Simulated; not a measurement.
# V_Mg (+1) in a 56-atom cell of LiMgVO4 (Cmcm)

Aim: the structure, spin and electronic states of V_Mg in LiMgVO4 (Cmcm) with charge +1. The model is a cell of 56 host atoms with 1 Mg taken out.

Program: an electronic-structure code. Level of theory: plane-wave PAW DFT, PBEsol; relaxation and single points of a defect supercell at fixed charge in a uniform background. Results are calculated unless marked as measured.

### 1. The starting structure

The cell holds 55 atoms: 8 Li, 7 Mg, 8 V and 32 O. Cell: a = 10.594 Å, b = 8.385 Å, c = 10.248 Å, α = 68.5°, β = 47.4°, γ = 64.1°. It derives from LiMgVO4 (space group Cmcm). Nearest the centre at fractional (0.250, 0.750, 0.750): O25 at 2.08 Å, O41 at 2.08 Å, O33 at 2.12 Å, O51 at 2.12 Å, O47 at 2.12 Å, O29 at 2.12 Å, Mg12 at 3.11 Å, Mg9 at 3.11 Å. The cell carries charge +1.

Known beforehand: the electronic dielectric constant, (3.63, 3.69, 3.60), and the static one, (12.15, 8.58, 7.38), from a response run on this crystal (DFPT, PBEsol) at that run's own cell.

The cell's shortest repeat is 8.4 Å.

The total moment is held at 3 μB.

### 2. Relaxing the atoms, PBEsol

Random displacements of about 0.05 Å break the site symmetry at the start, so that the relaxation can reach a distorted minimum if there is one. Forces are taken at one point at (¼, ¼, ¼). The cell holds 1 electron fewer than the neutral one, with a uniform background that keeps it neutral on the whole. The moment is locked at 3 μB to get this spin state; other moments, where tried, are runs of their own.

The input, qp1_M3.relax/input.yaml:

```yaml
crystal:
  lattice:
    - [0.0, 8.5717248, 6.22503206]
    - [5.61714234, 0.0, 6.22503206]
    - [5.61714234, 8.5717248, 0.0]
  atoms:
    - { symbol: Li, position: [0.4561773, 0.2938227, 0.2061773] }
    - { symbol: Li, position: [0.4561773, 0.2938227, 0.7061773] }
    - { symbol: Li, position: [0.9561773, 0.7938227, 0.2061773] }
    - { symbol: Li, position: [0.9561773, 0.7938227, 0.7061773] }
    - { symbol: Li, position: [0.0438227, 0.2061773, 0.2938227] }
    - { symbol: Li, position: [0.0438227, 0.2061773, 0.7938227] }
    - { symbol: Li, position: [0.5438227, 0.7061773, 0.2938227] }
    - { symbol: Li, position: [0.5438227, 0.7061773, 0.7938227] }
    - { symbol: Mg, position: [0.0, 0.5, 0.0] }
    - { symbol: Mg, position: [0.0, 0.5, 0.5] }
    - { symbol: Mg, position: [0.5, 0.0, 0.0] }
    - { symbol: Mg, position: [0.5, 0.0, 0.5] }
    - { symbol: Mg, position: [0.25, 0.75, 0.25] }
    - { symbol: Mg, position: [0.25, 0.75, 0.75] }
    - { symbol: Mg, position: [0.75, 0.25, 0.25] }
    - { symbol: Mg, position: [0.75, 0.25, 0.75] }
    - { symbol: V, position: [0.30234376, 0.44765624, 0.05234376] }
    - { symbol: V, position: [0.30234376, 0.44765624, 0.55234376] }
    - { symbol: V, position: [0.80234376, 0.94765624, 0.05234376] }
    - { symbol: V, position: [0.80234376, 0.94765624, 0.55234376] }
    - { symbol: V, position: [0.19765624, 0.05234376, 0.44765624] }
    - { symbol: V, position: [0.19765624, 0.05234376, 0.94765624] }
    - { symbol: V, position: [0.69765624, 0.55234376, 0.44765624] }
    - { symbol: V, position: [0.69765624, 0.55234376, 0.94765624] }
    - { symbol: O, position: [0.35567399, 0.61446977, 0.38553023] }
    - { symbol: O, position: [0.35567399, 0.61446977, 0.88553023] }
    - { symbol: O, position: [0.85567399, 0.11446977, 0.38553023] }
    - { symbol: O, position: [0.85567399, 0.11446977, 0.88553023] }
    - { symbol: O, position: [0.25754378, 0.99245622, 0.26235582] }
    - { symbol: O, position: [0.25754378, 0.99245622, 0.76235582] }
    - { symbol: O, position: [0.75754378, 0.49245622, 0.26235582] }
    - { symbol: O, position: [0.75754378, 0.49245622, 0.76235582] }
    - { symbol: O, position: [0.24245622, 0.50754378, 0.23764418] }
    - { symbol: O, position: [0.24245622, 0.50754378, 0.73764418] }
    - { symbol: O, position: [0.74245622, 0.00754378, 0.23764418] }
    - { symbol: O, position: [0.74245622, 0.00754378, 0.73764418] }
    - { symbol: O, position: [0.36446977, 0.10567399, 0.39432601] }
    - { symbol: O, position: [0.36446977, 0.10567399, 0.89432601] }
    - { symbol: O, position: [0.86446977, 0.60567399, 0.39432601] }
    - { symbol: O, position: [0.86446977, 0.60567399, 0.89432601] }
    - { symbol: O, position: [0.14432601, 0.88553023, 0.11446977] }
    - { symbol: O, position: [0.14432601, 0.88553023, 0.61446977] }
    - { symbol: O, position: [0.64432601, 0.38553023, 0.11446977] }
    - { symbol: O, position: [0.64432601, 0.38553023, 0.61446977] }
    - { symbol: O, position: [0.48764418, 0.26235582, 0.49245622] }
    - { symbol: O, position: [0.48764418, 0.26235582, 0.99245622] }
    - { symbol: O, position: [0.98764418, 0.76235582, 0.49245622] }
    - { symbol: O, position: [0.98764418, 0.76235582, 0.99245622] }
    - { symbol: O, position: [0.01235582, 0.23764418, 0.00754378] }
    - { symbol: O, position: [0.01235582, 0.23764418, 0.50754378] }
    - { symbol: O, position: [0.51235582, 0.73764418, 0.00754378] }
    - { symbol: O, position: [0.51235582, 0.73764418, 0.50754378] }
    - { symbol: O, position: [0.13553023, 0.39432601, 0.10567399] }
    - { symbol: O, position: [0.13553023, 0.39432601, 0.60567399] }
    - { symbol: O, position: [0.63553023, 0.89432601, 0.10567399] }
    - { symbol: O, position: [0.63553023, 0.89432601, 0.60567399] }
  supercell: [1, 1, 1]
  defects: [{ vacancy: 13 }]
total_charge: 1
basis:
  ecutwfc: 420
  xc_grid: 2
hamiltonian:
  xc: pbesol
kpoints:
  mp_grid: { grid: [1, 1, 1], shift: [0.25, 0.25, 0.25] }
magnetization:
  spin_polarized: true
  initial_magnetization: 3
  spin_locking: { lock_magnetization: hard }
scf:
  occupations: { method: fixed }
  max_iter: 100
output:
  forces: true
  charged_corrections: { epsilon: [3.63, 3.69, 3.6], static_epsilon: [12.15, 8.58, 7.38] }
relax:
  f_tol: 0.02
  max_steps: 80
  random_displacement: { amplitude: 0.05, seed: 6125 }
checkpoint:
  write: "../qp1_M3.relax.run"
  compress: false
  write_wavefunctions: true
  write_every: 100000
```

The run is started by

```sh
dft run input.yaml --threads 4 --pin off --max-ram 7536MiB --backend cpu --events-out ev --progress --plain --runs-dir out
```

Numbers of over 12 decimals in the logs are rounded to 6 here.

Output:

```text
[... repeated set-up lines and file paths are left out, and long positions are rounded to six places ...]
Engine: dft, aarch64-unknown-linux-gnu
Pseudopotentials: kind: paw
Pseudopotential: Li, paw, valence charge 3, recommended cutoff 420 eV (normal), Li.paw
Pseudopotential: Mg, paw, valence charge 10, recommended cutoff 420 eV (normal), Mg.paw
Pseudopotential: V, paw, valence charge 13, recommended cutoff 420 eV (normal), V.paw
Pseudopotential: O, paw, valence charge 6, recommended cutoff 420 eV (normal), O.paw
Functional definition: PBEsol
  exchange = pbesol_x
  correlation = pbesol_c
Crystal: 55 atoms, lattice volume = 599.453 Å³
Basis set: ecut = 420 eV, 11639 PW (Γ), exchange–correlation on 144×120×144 points (8 copies of the dense FFT grid, shifted against one another)
Bands: 251, of which v1, the nominal top of the filled ones, is band 195 counted from 1 (194 counted from 0)
Symmetry: 1 space group operations
k-points: 1
Non-local potential: Li, projectors of the file, l = 0: 3, l = 1: 2, l = 2: 1
Non-local potential: Mg, projectors of the file, l = 0: 3, l = 1: 2, l = 2: 1
Non-local potential: V, projectors of the file, l = 0: 3, l = 1: 2, l = 2: 3, l = 3: 1
Non-local potential: O, projectors of the file, l = 0: 2, l = 1: 2, l = 2: 1
PAW form: soft (Blöchl's): semilocal exchange-correlation on the pseudo side does not see the compensation charge
PAW frozen core: Mg, regenerated for the run's functional, and the local potential with it (the file was generated under x = pbe(κ = 0.804, μ = 0.219515), c = pbe(β = 0.066725))
PAW frozen core: V, regenerated for the run's functional, and the local potential with it (the file was generated under x = pbe(κ = 0.804, μ = 0.219515), c = pbe(β = 0.066725))
PAW frozen core: O, regenerated for the run's functional, and the local potential with it (the file was generated under x = pbe(κ = 0.804, μ = 0.219515), c = pbe(β = 0.066725))
PAW one-centre angular grid: Li, 110 points (default); XC on 64 Gauss nodes
PAW one-centre angular grid: Mg, 110 points (default); XC on 64 Gauss nodes
PAW one-centre angular grid: V, 590 points (default); XC on 64 Gauss nodes
PAW one-centre angular grid: O, 110 points (default); XC on 64 Gauss nodes
Initial density: superposition of atomic densities (chi_scale 0.1, normalization cell, long waves kept (reshape's long-wave potential 0.38 eV rms))
Starting moments: Σ|m| = 3 μB on 55 of 55 sites
Initial wavefunctions: pseudopotential atomic-orbital guess
Functional: x = pbesol(κ = 0.804, μ = 0.123457), c = pbesol(β = 0.046)
SCF iter   1: F=—  HF=-56110.300683 eV  |F-HF|=—  |Δ(HF+E_count)|=         —  Δρ=7.23e-2 (↑6.02e-2 ↓7.23e-2)  dr2=1.51e2  dr2_m=8.05e-1  M=3.000 μB ∫|m|=3.079 μB  β_m=0.30  ethr=3.10e-3  ⟨swp⟩=4.0  Hψ=1306  notcnv=0  defer=102
preconditioner: auto → Resta (q_TF=auto, 2.539 Å⁻¹)  ε∞=5.9  [insulator: Δε(μ)=0.052 eV  Ē_g=10.928 eV  n_scr=174 (ndim 8)  ℏωp=24.1 eV  f_vac=0.002  ε∞_Penn≈5.9]
spin=Collinear: Resta preconditioning applied to the charge; magnetization (m = ρ↑ − ρ↓) channel mixes plain (no charge-response kernel on spin).
SCF iter   2: F=—  HF=-56098.466501 eV  |F-HF|=—  |Δ(HF+E_count)|=    1.18e1  Δρ=4.10e-2 (↑3.93e-2 ↓4.10e-2)  dr2=3.29e1  dr2_m=4.44e-1  M=3.000 μB ∫|m|=3.127 μB  β_m=0.27  ethr=3.10e-3  ⟨swp⟩=3.0  Hψ=1101  notcnv=0  defer=106
SCF iter   3: F=—  HF=-56094.713092 eV  |F-HF|=—  |Δ(HF+E_count)|=    3.75e0  Δρ=2.59e-2 (↑2.06e-2 ↓2.59e-2)  dr2=1.08e1  dr2_m=4.84e-1  M=3.000 μB ∫|m|=3.215 μB  β_m=0.48  ethr=3.10e-3  ⟨swp⟩=2.0  Hψ=728  notcnv=0  defer=106
SCF iter   4: F=—  HF=-56094.214419 eV  |F-HF|=—  |Δ(HF+E_count)|=   4.99e-1  Δρ=3.51e-2 (↑1.39e-2 ↓3.51e-2)  dr2=1.66e1  dr2_m=1.06e0  M=3.000 μB ∫|m|=3.463 μB  β_m=0.45  ethr=2.77e-3  ⟨swp⟩=3.0  Hψ=609  notcnv=0  defer=106
SCF iter   5: F=—  HF=-56093.463690 eV  |F-HF|=—  |Δ(HF+E_count)|=   7.51e-1  Δρ=2.33e-2 (↑8.26e-3 ↓2.33e-2)  dr2=6.62e0  dr2_m=4.73e-1  M=3.000 μB ∫|m|=3.613 μB  β_m=0.39  ethr=2.77e-3  ⟨swp⟩=2.0  Hψ=660  notcnv=0  defer=105
SCF iter   6: F=—  HF=-56092.909417 eV  |F-HF|=—  |Δ(HF+E_count)|=   5.54e-1  Δρ=9.39e-3 (↑4.46e-3 ↓9.39e-3)  dr2=9.66e-1  dr2_m=7.46e-2  M=3.000 μB ∫|m|=3.598 μB  β_m=0.41  ethr=1.70e-3  ⟨swp⟩=2.0  Hψ=776  notcnv=0  defer=109
SCF iter   7: F=—  HF=-56092.907967 eV  |F-HF|=—  |Δ(HF+E_count)|=   1.45e-3  Δρ=9.64e-3 (↑3.25e-3 ↓9.64e-3)  dr2=1.03e0  dr2_m=9.32e-2  M=3.000 μB ∫|m|=3.652 μB  β_m=0.37  ethr=2.48e-4  ⟨swp⟩=2.0  Hψ=865  notcnv=0  defer=109
SCF iter   8: F=—  HF=-56092.890148 eV  |F-HF|=—  |Δ(HF+E_count)|=   1.78e-2  Δρ=7.15e-3 (↑2.09e-3 ↓7.15e-3)  dr2=4.80e-1  dr2_m=6.24e-2  M=3.000 μB ∫|m|=3.687 μB  β_m=0.38  ethr=2.48e-4  ⟨swp⟩=2.0  Hψ=515  notcnv=0  defer=109
SCF iter   9: F=—  HF=-56092.902791 eV  |F-HF|=—  |Δ(HF+E_count)|=   1.26e-2  Δρ=6.23e-3 (↑1.49e-3 ↓6.23e-3)  dr2=3.81e-1  dr2_m=4.48e-2  M=3.000 μB ∫|m|=3.705 μB  β_m=0.32  ethr=1.23e-4  ⟨swp⟩=2.0  Hψ=425  notcnv=0  defer=109
SCF iter  10: F=—  HF=-56092.900069 eV  |F-HF|=—  |Δ(HF+E_count)|=   2.72e-3  Δρ=4.07e-3 (↑1.12e-3 ↓4.07e-3)  dr2=1.71e-1  dr2_m=1.81e-2  M=3.000 μB ∫|m|=3.722 μB  β_m=0.27  ethr=9.80e-5  ⟨swp⟩=1.5  Hψ=403  notcnv=0  defer=107
SCF iter  11: F=—  HF=-56092.897085 eV  |F-HF|=—  |Δ(HF+E_count)|=   2.98e-3  Δρ=3.02e-3 (↑8.24e-4 ↓3.02e-3)  dr2=8.69e-2  dr2_m=1.17e-2  M=3.000 μB ∫|m|=3.738 μB  β_m=0.24  ethr=4.39e-5  ⟨swp⟩=2.0  Hψ=427  notcnv=0  defer=107
SCF iter  12: F=—  HF=-56092.898118 eV  |F-HF|=—  |Δ(HF+E_count)|=   1.03e-3  Δρ=1.87e-3 (↑6.20e-4 ↓1.87e-3)  dr2=3.02e-2  dr2_m=4.28e-3  M=3.000 μB ∫|m|=3.749 μB  β_m=0.22  ethr=2.23e-5  ⟨swp⟩=2.0  Hψ=405  notcnv=0  defer=108
SCF iter  13: F=—  HF=-56092.898490 eV  |F-HF|=—  |Δ(HF+E_count)|=   3.72e-4  Δρ=9.73e-4 (↑4.76e-4 ↓9.73e-4)  dr2=6.20e-3  dr2_m=1.50e-3  M=3.000 μB ∫|m|=3.752 μB  β_m=0.41  ethr=7.77e-6  ⟨swp⟩=1.5  Hψ=402  notcnv=0  defer=106
SCF iter  14: F=—  HF=-56092.901900 eV  |F-HF|=—  |Δ(HF+E_count)|=   3.41e-3  Δρ=9.70e-4 (↑3.27e-4 ↓9.70e-4)  dr2=8.81e-3  dr2_m=9.90e-4  M=3.000 μB ∫|m|=3.757 μB  β_m=0.33  ethr=1.59e-6  ⟨swp⟩=2.5  Hψ=747  notcnv=0  defer=108
SCF iter  15: F=—  HF=-56092.901671 eV  |F-HF|=—  |Δ(HF+E_count)|=   2.30e-4  Δρ=4.71e-4 (↑2.16e-4 ↓4.71e-4)  dr2=1.76e-3  dr2_m=3.28e-4  M=3.000 μB ∫|m|=3.761 μB  β_m=0.34  ethr=1.59e-6  ⟨swp⟩=1.5  Hψ=530  notcnv=0  defer=108
SCF iter  16: F=—  HF=-56092.902001 eV  |F-HF|=—  |Δ(HF+E_count)|=   3.31e-4  Δρ=2.59e-4 (↑7.63e-5 ↓2.59e-4)  dr2=5.71e-4  dr2_m=9.40e-5  M=3.000 μB ∫|m|=3.761 μB  β_m=0.32  ethr=4.53e-7  ⟨swp⟩=2.0  Hψ=558  notcnv=0  defer=109
[...]
SCF iter   1: F=—  HF=-56094.575457 eV  |F-HF|=—  |Δ(HF+E_count)|=         —  Δρ=1.44e-3 (↑3.57e-4 ↓1.44e-3)  dr2=1.27e-2  dr2_m=2.89e-3  M=3.000 μB ∫|m|=3.654 μB  β_m=0.30  ethr=2.51e-5  ⟨swp⟩=4.0  Hψ=828  notcnv=0  defer=109
SCF iter   2: F=—  HF=-56094.574997 eV  |F-HF|=—  |Δ(HF+E_count)|=   4.60e-4  Δρ=6.98e-4 (↑3.67e-4 ↓6.98e-4)  dr2=1.59e-3  dr2_m=7.88e-4  M=3.000 μB ∫|m|=3.654 μB  β_m=0.32  ethr=3.26e-6  ⟨swp⟩=2.0  Hψ=529  notcnv=0  defer=108
SCF iter   3: F=—  HF=-56094.575192 eV  |F-HF|=—  |Δ(HF+E_count)|=   1.95e-4  Δρ=5.25e-4 (↑2.22e-4 ↓5.25e-4)  dr2=8.67e-4  dr2_m=4.97e-4  M=3.000 μB ∫|m|=3.654 μB  β_m=0.51  ethr=4.09e-7  ⟨swp⟩=2.0  Hψ=601  notcnv=0  defer=94
SCF iter   4: F=—  HF=-56094.575488 eV  |F-HF|=—  |Δ(HF+E_count)|=   2.96e-4  Δρ=2.18e-4 (↑1.18e-4 ↓2.18e-4)  dr2=6.41e-4  dr2_m=3.91e-5  M=3.000 μB ∫|m|=3.653 μB  β_m=0.42  ethr=2.23e-7  ⟨swp⟩=2.0  Hψ=754  notcnv=0  defer=96
SCF iter   5: F=—  HF=-56094.575431 eV  |F-HF|=—  |Δ(HF+E_count)|=   5.71e-5  Δρ=5.42e-5 (↑4.41e-5 ↓5.42e-5)  dr2=3.33e-5  dr2_m=4.48e-6  M=3.000 μB ∫|m|=3.652 μB  β_m=0.47  ethr=1.65e-7  ⟨swp⟩=2.0  Hψ=598  notcnv=0  defer=93
SCF iter   6: F=—  HF=-56094.576246 eV  |F-HF|=—  |Δ(HF+E_count)|=   8.15e-4  Δρ=5.12e-5 (↑2.52e-5 ↓5.12e-5)  dr2=2.48e-5  dr2_m=3.55e-6  M=3.000 μB ∫|m|=3.652 μB  β_m=0.48  ethr=8.57e-9  ⟨swp⟩=2.0  Hψ=597  notcnv=0  defer=93
SCF iter   7: F=—  HF=-56094.576247 eV  |F-HF|=—  |Δ(HF+E_count)|=   7.43e-7  Δρ=3.88e-5 (↑1.47e-5 ↓3.88e-5)  dr2=1.52e-5  dr2_m=1.77e-6  M=3.000 μB ∫|m|=3.652 μB  β_m=0.42  ethr=6.38e-9  ⟨swp⟩=2.0  Hψ=554  notcnv=0  defer=93
SCF iter   8: F=—  HF=-56094.576246 eV  |F-HF|=—  |Δ(HF+E_count)|=   4.71e-7  Δρ=9.65e-6 (↑7.14e-6 ↓9.65e-6)  dr2=9.28e-7  dr2_m=1.92e-7  M=3.000 μB ∫|m|=3.652 μB  β_m=0.44  ethr=3.90e-9  ⟨swp⟩=2.0  Hψ=533  notcnv=0  defer=93
SCF iter   9: F=—  HF=-56094.576246 eV  |F-HF|=—  |Δ(HF+E_count)|=   1.74e-7  Δρ=5.03e-6 (↑3.89e-6 ↓5.03e-6)  dr2=2.68e-7  dr2_m=4.40e-8  M=3.000 μB ∫|m|=3.652 μB  β_m=0.54  ethr=2.39e-10  ⟨swp⟩=2.0  Hψ=599  notcnv=0  defer=93
SCF iter  10: F=—  HF=-56094.576246 eV  |F-HF|=—  |Δ(HF+E_count)|=   6.08e-8  Δρ=3.50e-6 (↑2.12e-6 ↓3.50e-6)  dr2=1.40e-7  dr2_m=1.70e-8  M=3.000 μB ∫|m|=3.652 μB  β_m=0.57  ethr=2.57e-11  ⟨swp⟩=3.0  Hψ=1199  notcnv=0
SCF iter  11: F=-56094.576246 eV  HF=-56094.576246 eV  |F-HF|=3.99e-8  |Δ(HF+E_count)|=   2.37e-8  Δρ=1.63e-6 (↑1.56e-6 ↓1.63e-6)  dr2=5.49e-8  dr2_m=1.77e-9  M=3.000 μB ∫|m|=3.652 μB  ethr=2.57e-11  ⟨swp⟩=3.0  Hψ=1200  notcnv=0
SCF 11 converged in 11 iterations: F = -56094.576246 eV  dr2 = 5.49e-8
relax step  11: F+E_penalty+E_count = -56094.57624629 eV  Δ(F+E_penalty+E_count) = -3.033e-4 eV  max|allowed force component| = 1.528e-2 eV/Å  Δτ_max = 0.0186 Å  (11 SCF iters, accepted)
NSCF: frozen V_eff on 1 k-points
the band table was solved once a step of the walk had ended and its energy, with any forces and stress, was formed, with the checks that follow a solve (2064 applications of the Hamiltonian). They found nothing against the state; [...]
SCF converged after 11 iterations
Stability checked in part: among states of this total moment the steps that led to this state did not find it unstable. No probe was made; neither looks for a lower state of another moment (fixed_total_moment; see scf.lower_state_search)
Magnetization: 3.0000 μB (196.0000 up, 193.0000 down)
Absolute magnetization: 3.6543 μB (∫|ρ↑−ρ↓|, with the PAW one-centre terms)
Spin contamination: 0.0177 ħ² per cell (⟨S²⟩ above its minimum at these occupations)
Per-site moments (μB) at R_I (Å): [(-0.000403629, 0.783855), (-0.000368065, 0.790845), (-0.000936417, 0.788438), [... 52 left out ...]
Free energy (F): -56094.576246 eV
Harris-Foulkes:  -56094.576246 eV  (|F-HF|=3.99e-8)
Internal energy: -56094.576246 eV  (E = F + TS)
E sigma→0 (E₀):  -56094.576246 eV
Fermi energy:    4.638545 (↑ 4.615716, ↓ 4.638545) eV
--- Per-component energies (eV) ---
  E_band       = -5668.339199
  E_kinetic    = 8988.799775
  E_local      = -35871.580333  (includes V_loc(G=0)·N_el)
  E_nonlocal   = 1557.899535
  E_hartree    = 13644.775260
  E_xc         = -3646.979541
  E_vxc        = -4672.559499  (∫ρ·V_xc dr)
  E_paw        = -15665.042140  (= ΣΔE_a)
  E_vpaw       = -2960.532261  (= ΣTr[D̂ρ^β])
  E_aug_tail   = 0.080413  (compensation charges beyond the density's cutoff)
  E_ewald      = -25105.267897
  E_core_change = 2.738682  (= ΣΔE_core)
  E_smearing   = -0.000000  (= −TS)
  E_closure    = -0.000000  (closes the sum)
  E_deformation_potential = 15.270058  (in the stress; not in F)
  Σ components = -56094.576246   (vs F -56094.576246, Δ=0.00e0)
--- Forces (eV/Å), atoms counted from 1 ---
  atom   1  Li     0.00145534    -0.00299966     0.00258874
  atom   2  Li     0.00059718    -0.00050215    -0.00228596
  [... 1 atom left out ...]
  atom   4  Li    -0.00347846    -0.00003919     0.00883598
  [... 3 atoms left out ...]
  atom   8  Li    -0.00033611     0.00041237    -0.00159424
  atom   9  Mg    -0.00216994    -0.00276720    -0.00537530
  [... 2 atoms left out ...]
  atom  12  Mg    -0.00411908     0.00235405     0.00361798
  [... 12 atoms left out ...]
  atom  25  O     -0.00637142     0.00095681    -0.00057833
  [... 3 atoms left out ...]
  atom  29  O      0.00297876    -0.00171757    -0.00234626
  [... 3 atoms left out ...]
  atom  33  O      0.00078956     0.00121337     0.00225135
  [... 7 atoms left out ...]
  atom  41  O      0.01075881    -0.00756487    -0.00082491
  [... 5 atoms left out ...]
  atom  47  O      0.00591152    -0.00585156     0.00726342
  [... 3 atoms left out ...]
  atom  51  O     -0.00120063    -0.00001595    -0.00153032
  [... 4 atoms left out ...]
  max |Σ_I F_I| component: 1.19e-4 eV/Å
--- Charged-cell corrections in eV (Makov–Payne, q = +1.000 e, ε = [12.150, 8.580, 7.380]) ---
  F (periodic)     = -56094.576246  (uncorrected; the corrections below are reported, never added to it)
  E_corr1          = +0.266744  (monopole, q²α_M/2ε̄L, of the cell on which ε is isotropic)
  F Makov-Payne    = -56094.309502  (F + E_corr1; no measured alignment; for a localised charge, not one spread in a band: unchecked)
  no potential alignment in this run, which stands beside a crystal: run the host's input off dft write-host-input, and read the two finished runs by dft place-levels (neither reads a slab, a wire or a sheet, whose cell leaves a vacuum)
--- Band table (eV) ---
  k-point 0 ↑: bands = ["-67.1837", "-67.1420", "-67.0558", "-66.9638", [... 243 left out ...] "14.8033", "14.9778", "15.0518", "15.2398"]
  k-point 0 ↓: bands = ["-67.1838", "-67.1420", "-67.0562", "-66.9644", [... 243 left out ...] "14.8515", "15.0105", "15.0939", "15.2798"]
--- Relaxed structure (11 steps of the walk, 11 accepted, 0 SCFs on fresh bases) ---
  F+E_penalty+E_count = -56094.57624629 eV   max|allowed force component| = 1.528e-2 eV/Å
  atoms:
    - { symbol: Li, position: [0.459968, 0.286578, 0.209787] }
    - { symbol: Li, position: [0.457573, 0.294092, 0.704902] }
    [... 1 atom left out ...]
    - { symbol: Li, position: [0.953588, 0.787608, 0.708732] }
    [... 3 atoms left out ...]
    - { symbol: Li, position: [0.551745, 0.708500, 0.785848] }
    - { symbol: Mg, position: [0.006533, 0.500988, -0.002784] }
    [... 2 atoms left out ...]
    - { symbol: Mg, position: [0.496552, -0.001907, 0.499913] }
    [... 12 atoms left out ...]
    - { symbol: O, position: [0.349922, 0.633808, 0.909068] }
    [... 3 atoms left out ...]
    - { symbol: O, position: [0.264283, 1.019643, 0.755564] }
    [... 3 atoms left out ...]
    - { symbol: O, position: [0.240604, 0.477911, 0.743959] }
    [... 7 atoms left out ...]
    - { symbol: O, position: [0.119824, 0.899477, 0.621168] }
    [... 5 atoms left out ...]
    - { symbol: O, position: [0.961947, 0.756792, 1.016955] }
    [... 3 atoms left out ...]
    - { symbol: O, position: [0.538601, 0.744117, 0.478815] }
    [... 4 atoms left out ...]
```

The job ended after 3.5 min (4 threads of Arm Neoverse V1, shared host; peak memory 2 GiB).

Step by step:

| step | energy less that of the first step (eV) | largest force component (eV/Å) |
| --- | --- | --- |
| 1 | 0.0000 | 2.5601 |
| 2 | -0.9605 | 2.0072 |
| 3 | -1.4992 | 0.5877 |
| 4 | -1.6304 | 0.2901 |
| 5 | -1.6622 | 0.1067 |
| 6 | -1.6696 | 0.0449 |
| 7 | -1.6706 | 0.0779 |
| 8 | -1.6727 | 0.0485 |
| 9 | -1.6733 | 0.0286 |
| 10 | -1.6739 | 0.0249 |
| 11 | -1.6742 | 0.0153 |

The atoms that moved most (Å, from the sites as typed, ahead of the random displacement, the mean shift of all atoms taken out):

| atom | dx | dy | dz | length |
| --- | --- | --- | --- | --- |
| O25 | 0.240 | 0.151 | 0.078 | 0.294 |
| O33 | -0.132 | 0.037 | -0.203 | 0.245 |
| O51 | -0.126 | -0.023 | 0.197 | 0.235 |
| O29 | 0.113 | -0.002 | 0.204 | 0.234 |
| O47 | 0.105 | -0.012 | -0.202 | 0.228 |
| O40 | -0.207 | 0.012 | -0.051 | 0.213 |
| O41 | 0.115 | -0.154 | -0.073 | 0.205 |
| O27 | -0.187 | -0.011 | 0.041 | 0.192 |

The largest force component ends at 0.0153 eV/Å, within the tolerance of 0.02 eV/Å. The energy fell by 1.67 eV, counted from the randomly displaced start.

Neighbours of the ideal centre at the end:

| atom | distance (Å) |
| --- | --- |
| O41 | 2.226 |
| O25 | 2.235 |
| O47 | 2.337 |
| O33 | 2.351 |
| O51 | 2.354 |
| O29 | 2.354 |
| Mg9 | 3.066 |
| Mg12 | 3.079 |

(Part 1 of 2 ends here.)

[Logs are printed without paths, hosts, clocks, repeated set-up lines and the standing remarks that a program may print on its own settings, such as how far it seeks lower states.]

[Hosts, paths, dates, database ids (printed as entryN), source tags and the programs' standing remarks are cut or masked in the printed files.]

[A defect's name tells the site on which it was built; relaxed atoms can leave that site.]

[For some hosts the program warned that the k-mesh of the response run may be too coarse for force constants and the static dielectric constant; such warnings are not shown here.]
